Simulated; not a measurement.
# Preparing NbPO5 (P4/nmm) as a host crystal, part 2 of 2

Aim: the runs on the perfect crystal NbPO5 (P4/nmm) that a defect calculation needs first.

Plane-wave PAW DFT, PBEsol; single point of the host's primitive cell on a dense mesh (the session's first sound run).

So far: The starting structure; Primitive cell on a dense mesh; Self-consistent run; Defect free supercell relaxed from its symmetric sites.

### Step 5. Defect free supercell relaxed from displaced atoms

This step: plane-wave PAW DFT, PBEsol; relaxation of the defect-free supercell from random displacements, a test of the host's stability.

The input, pristine.rattled/input.yaml:

```yaml
crystal:
  lattice:
    - [0.0, 6.448344443, 4.0730391254]
    - [6.448344443, 0.0, 4.0730391254]
    - [6.448344443, 6.448344443, 0.0]
  atoms:
    - { symbol: Nb, position: [0.3607069403, 0.8607069403, 0.6392930597] }
    - { symbol: Nb, position: [0.8607069403, 0.3607069403, 0.1392930597] }
    - { symbol: Nb, position: [0.1392930597, 0.6392930597, 0.3607069403] }
    - { symbol: Nb, position: [0.6392930597, 0.1392930597, 0.8607069403] }
    - { symbol: P, position: [0.25, 0.25, 0.75] }
    - { symbol: P, position: [0.75, 0.75, 0.25] }
    - { symbol: P, position: [0.25, 0.25, 0.25] }
    - { symbol: P, position: [0.75, 0.75, 0.75] }
    - { symbol: O, position: [0.2606104785, 0.4556941638, 0.5443058362] }
    - { symbol: O, position: [0.7606104785, 0.9556941638, 0.0443058362] }
    - { symbol: O, position: [0.4556941638, 0.2606104785, 0.7393895215] }
    - { symbol: O, position: [0.9556941638, 0.7606104785, 0.2393895215] }
    - { symbol: O, position: [0.3564494141, 0.8564494141, 0.1435505859] }
    - { symbol: O, position: [0.8564494141, 0.3564494141, 0.6435505859] }
    - { symbol: O, position: [0.1435505859, 0.6435505859, 0.8564494141] }
    - { symbol: O, position: [0.6435505859, 0.1435505859, 0.3564494141] }
    - { symbol: O, position: [0.2606104785, 0.4556941638, 0.2393895215] }
    - { symbol: O, position: [0.7606104785, 0.9556941638, 0.7393895215] }
    - { symbol: O, position: [0.4556941638, 0.2606104785, 0.0443058362] }
    - { symbol: O, position: [0.9556941638, 0.7606104785, 0.5443058362] }
    - { symbol: O, position: [0.0443058362, 0.2393895215, 0.9556941638] }
    - { symbol: O, position: [0.5443058362, 0.7393895215, 0.4556941638] }
    - { symbol: O, position: [0.0443058362, 0.2393895215, 0.2606104785] }
    - { symbol: O, position: [0.5443058362, 0.7393895215, 0.7606104785] }
    - { symbol: O, position: [0.2393895215, 0.0443058362, 0.4556941638] }
    - { symbol: O, position: [0.7393895215, 0.5443058362, 0.9556941638] }
    - { symbol: O, position: [0.2393895215, 0.0443058362, 0.7606104785] }
    - { symbol: O, position: [0.7393895215, 0.5443058362, 0.2606104785] }
basis:
  ecutwfc: 420
  xc_grid: 2
hamiltonian:
  xc: pbesol
kpoints:
  mp_grid: { grid: [1, 1, 1] }
scf:
  occupations: { method: fermi_dirac, width: 0.01 }
  max_iter: 80
output:
  forces: true
relax:
  f_tol: 0.01
  max_steps: 120
  random_displacement: { amplitude: 0.08, seed: 57 }
checkpoint:
  write: "../pristine.rattled.run"
  compress: false
  write_wavefunctions: false
  write_every: 100000
```

Launch:

```sh
dft run input.yaml --threads 4 --pin off --max-ram 7536MiB --backend cpu --events-out ev --progress --plain --runs-dir out
```

Numbers of over 12 decimals in the logs are rounded to 6 here.

What it wrote:

```text
[...]
Crystal: 28 atoms, lattice volume = 338.723 Å³
Basis set: ecut = 420 eV, 6633 PW (Γ), exchange–correlation on 108×108×128 points (8 copies of the dense FFT grid, shifted against one another)
Bands: 124, of which v1, the nominal top of the filled ones, is band 96 counted from 1 (95 counted from 0)
Symmetry: 1 space group operations
k-points: 1
[...]
SCF iter   1: F=—  HF=-32176.516177 eV  |F-HF|=—  |Δ(HF+E_count)|=         —  Δρ=1.71e-2  dr2=8.22e-1  ethr=1.77e-3  ⟨swp⟩=6.0  Hψ=557  notcnv=0  defer=14
[...]
SCF iter   9: F=-32176.323547 eV  HF=-32176.323547 eV  |F-HF|=2.80e-7  |Δ(HF+E_count)|=   1.92e-6  Δρ=1.60e-5  dr2=1.02e-6  ethr=1.30e-9  ⟨swp⟩=5.0  Hψ=381  notcnv=0
SCF 1 converged in 9 iterations: F = -32176.323547 eV  dr2 = 1.02e-6
[...]
relax step   1: F+E_penalty+E_count = -32176.32354717 eV  Δ(F+E_penalty+E_count) = +0.000e0 eV  max|allowed force component| = 6.919e0 eV/Å  Δτ_max = 0.0000 Å  (9 SCF iters, dr2 threshold 2.50e-6 eV, accepted)
[...]
relax step   2: F+E_penalty+E_count = -32177.72952266 eV  Δ(F+E_penalty+E_count) = -1.406e0 eV  max|allowed force component| = 4.015e0 eV/Å  Δτ_max = 0.1332 Å  (8 SCF iters, dr2 threshold 1.00e-4 eV, accepted)
relax step   3: F+E_penalty+E_count = -32178.38664878 eV  Δ(F+E_penalty+E_count) = -6.571e-1 eV  max|allowed force component| = 2.018e-1 eV/Å  Δτ_max = 0.0915 Å  (8 SCF iters, dr2 threshold 1.00e-4 eV, accepted)
relax step   4: F+E_penalty+E_count = -32178.40910970 eV  Δ(F+E_penalty+E_count) = -2.246e-2 eV  max|allowed force component| = 2.107e-2 eV/Å  Δτ_max = 0.0470 Å  (7 SCF iters, dr2 threshold 2.54e-6 eV, accepted)
SCF iter   1: F=—  HF=-32178.409628 eV  |F-HF|=—  |Δ(HF+E_count)|=         —  Δρ=5.80e-4  dr2=5.34e-4  ethr=2.93e-6  ⟨swp⟩=4.0  Hψ=259  notcnv=0  defer=20
[...]
SCF iter   7: F=-32178.409449 eV  HF=-32178.409449 eV  |F-HF|=2.86e-9  |Δ(HF+E_count)|=   2.82e-8  Δρ=2.81e-6  dr2=2.69e-8  ethr=5.21e-11  ⟨swp⟩=4.0  Hψ=357  notcnv=0
SCF 5 converged in 7 iterations: F = -32178.409449 eV  dr2 = 2.69e-8
relax step   5: F+E_penalty+E_count = -32178.40944901 eV  Δ(F+E_penalty+E_count) = -3.393e-4 eV  max|allowed force component| = 6.417e-3 eV/Å  Δτ_max = 0.0058 Å  (7 SCF iters, accepted)
SCF converged after 7 iterations
Free energy (F): -32178.409449 eV
[...]
Internal energy: -32178.409449 eV  (E = F + TS)
E sigma→0 (E₀):  -32178.409449 eV
Fermi energy:    7.339108 eV
[...]
--- Forces (eV/Å), atoms counted from 1 ---
  atom   1  Nb    -0.00000567    -0.00016962    -0.00524821
  atom   2  Nb    -0.00081078     0.00006258    -0.00641689
  atom   3  Nb     0.00099760    -0.00014000     0.00573967
  atom   4  Nb     0.00175489     0.00050442     0.00531391
  atom   5  P     -0.00011869    -0.00064335    -0.00160456
  atom   6  P      0.00055556     0.00026741     0.00225347
  atom   7  P      0.00004497     0.00064180    -0.00024047
  atom   8  P      0.00076707     0.00162682     0.00050190
  atom   9  O     -0.00090200     0.00017944     0.00314838
  atom  10  O      0.00009835     0.00027214     0.00309063
  atom  11  O      0.00026128    -0.00042283     0.00279381
  atom  12  O      0.00045565    -0.00083282     0.00238255
  atom  13  O     -0.00071123    -0.00020353    -0.00202646
  atom  14  O      0.00033209     0.00031637    -0.00208948
  atom  15  O      0.00022855     0.00077151     0.00193303
  atom  16  O      0.00021979    -0.00045187     0.00230644
  atom  17  O     -0.00091261    -0.00050123     0.00273808
  atom  18  O     -0.00043805    -0.00080528     0.00250981
  atom  19  O     -0.00095849    -0.00018251     0.00350519
  atom  20  O     -0.00117833     0.00025263     0.00301881
  atom  21  O      0.00024810    -0.00075619    -0.00154203
  atom  22  O      0.00032250     0.00026973    -0.00218095
  atom  23  O     -0.00037028    -0.00055990    -0.00302826
  atom  24  O     -0.00088618     0.00001712    -0.00378732
  atom  25  O     -0.00012058     0.00053076    -0.00253900
  atom  26  O      0.00051578    -0.00087819    -0.00316794
  atom  27  O      0.00026864     0.00092015    -0.00326380
  atom  28  O      0.00039389    -0.00007271    -0.00409302
  max |Σ_I F_I| component: 5.18e-5 eV/Å
--- Relaxed structure (5 steps of the walk, 5 accepted, 0 SCFs on fresh bases) ---
  F+E_penalty+E_count = -32178.40944901 eV   max|allowed force component| = 6.417e-3 eV/Å
  atoms:
    - { symbol: Nb, position: [0.357276, 0.858872, 0.642492] }
    - { symbol: Nb, position: [0.857302, 0.358855, 0.142492] }
    - { symbol: Nb, position: [0.145488, 0.647075, 0.354303] }
    - { symbol: Nb, position: [0.645510, 0.147057, 0.854296] }
    - { symbol: P, position: [0.251405, 0.252981, 0.748400] }
    - { symbol: P, position: [0.751374, 0.752932, 0.248417] }
    - { symbol: P, position: [0.251407, 0.252985, 0.248393] }
    - { symbol: P, position: [0.751373, 0.752965, 0.748398] }
    - { symbol: O, position: [0.260379, 0.458100, 0.543625] }
    - { symbol: O, position: [0.760429, 0.958020, 0.043580] }
    - { symbol: O, position: [0.456496, 0.262015, 0.739094] }
    - { symbol: O, position: [0.956472, 0.761957, 0.239113] }
    - { symbol: O, position: [0.361126, 0.862771, 0.138658] }
    - { symbol: O, position: [0.861160, 0.362741, 0.638630] }
    - { symbol: O, position: [0.141614, 0.643202, 0.858132] }
    - { symbol: O, position: [0.641655, 0.143164, 0.358148] }
    - { symbol: O, position: [0.260728, 0.457790, 0.239381] }
    - { symbol: O, position: [0.760676, 0.957773, 0.739388] }
    - { symbol: O, position: [0.456235, 0.262259, 0.043328] }
    - { symbol: O, position: [0.956179, 0.762313, 0.543285] }
    - { symbol: O, position: [0.046576, 0.243581, 0.953543] }
    - { symbol: O, position: [0.546544, 0.743645, 0.453493] }
    - { symbol: O, position: [0.046323, 0.243986, 0.257677] }
    - { symbol: O, position: [0.546269, 0.743946, 0.757717] }
    - { symbol: O, position: [0.242322, 0.047882, 0.453239] }
    - { symbol: O, position: [0.742393, 0.547867, 0.953189] }
    - { symbol: O, position: [0.242131, 0.048198, 0.757363] }
    - { symbol: O, position: [0.742091, 0.548124, 0.257428] }
```

The job ended after 3.4 s (4 threads of Intel Xeon 6975P-C (Granite Rapids), shared host; peak memory 0.58 GiB; 11 s of CPU time).

Step by step:

| step | energy less that of the first step (eV) | largest force component (eV/Å) |
| --- | --- | --- |
| 1 | 0.0000 | 6.9194 |
| 2 | -1.4060 | 4.0149 |
| 3 | -2.0631 | 0.2018 |
| 4 | -2.0856 | 0.0211 |
| 5 | -2.0859 | 0.0064 |

The atoms that moved most (Å, from the sites as typed, ahead of the random displacement, the mean shift of all atoms taken out):

| atom | dx | dy | dz | length |
| --- | --- | --- | --- | --- |
| Nb4 | 0.000 | 0.000 | 0.039 | 0.039 |
| Nb1 | 0.000 | 0.000 | -0.039 | 0.039 |
| Nb3 | 0.000 | 0.000 | 0.039 | 0.039 |
| Nb2 | 0.000 | 0.000 | -0.039 | 0.039 |
| O14 | 0.000 | 0.000 | 0.027 | 0.027 |
| O15 | 0.000 | 0.000 | -0.027 | 0.027 |
| O13 | 0.000 | 0.000 | 0.027 | 0.027 |
| O16 | 0.000 | 0.000 | -0.027 | 0.027 |

Final coordinates:

```
Nb P O
1.0
     0.00000    6.44834    4.07304
     6.44834    0.00000    4.07304
     6.44834    6.44834    0.00000
Nb P O
4 4 20
Direct
  0.35728 0.85887 0.64249
  0.85730 0.35886 0.14249
  0.14549 0.64707 0.35430
  0.64551 0.14706 0.85430
  0.25140 0.25298 0.74840
  0.75137 0.75293 0.24842
  0.25141 0.25299 0.24839
  0.75137 0.75297 0.74840
  0.26038 0.45810 0.54363
  0.76043 0.95802 0.04358
  0.45650 0.26201 0.73909
  0.95647 0.76196 0.23911
  0.36113 0.86277 0.13866
  0.86116 0.36274 0.63863
  0.14161 0.64320 0.85813
  0.64166 0.14316 0.35815
  0.26073 0.45779 0.23938
  0.76068 0.95777 0.73939
  0.45624 0.26226 0.04333
  0.95618 0.76231 0.54329
  0.04658 0.24358 0.95354
  0.54654 0.74364 0.45349
  0.04632 0.24399 0.25768
  0.54627 0.74395 0.75772
  0.24232 0.04788 0.45324
  0.74239 0.54787 0.95319
  0.24213 0.04820 0.75736
  0.74209 0.54812 0.25743
```

The relaxation ends 74 meV an atom lower than the displaced start, with a largest force component of 0.0064 eV/Å.

### Step 6. Outcome

```json
{"supercell relaxed in its symmetry less the displaced and relaxed one": "0.000 eV", "energy an atom at the zone centre alone less that on the dense mesh": "0.013 eV"}
```

**Reading.** Step 4: First to last step the energy falls by 0.062 eV; the largest move, 0.040 Å, is that of Nb3 and 3 other atoms alike. Step 5: The energy fell by 2.086 eV from the randomly displaced start; against the sites as typed, Nb4 ends farthest off, by 0.04 Å, once the mean shift is taken out. The displaced cell ends within 0.01 eV of the symmetric one relaxed in its symmetry, so no lower structure shows in this supercell. All at zero temperature.

[Logs are printed without paths, hosts, clocks, repeated set-up lines and the standing remarks that a program may print on its own settings, such as how far it seeks lower states.]

[Hosts, paths, dates, database ids (printed as entryN), source tags and the programs' standing remarks are cut or masked in the printed files.]

[Runs of the host that timed out are not shown.]

[For some hosts the program warned that the k-mesh of the response run may be too coarse for force constants and the static dielectric constant; such warnings are not always shown.]
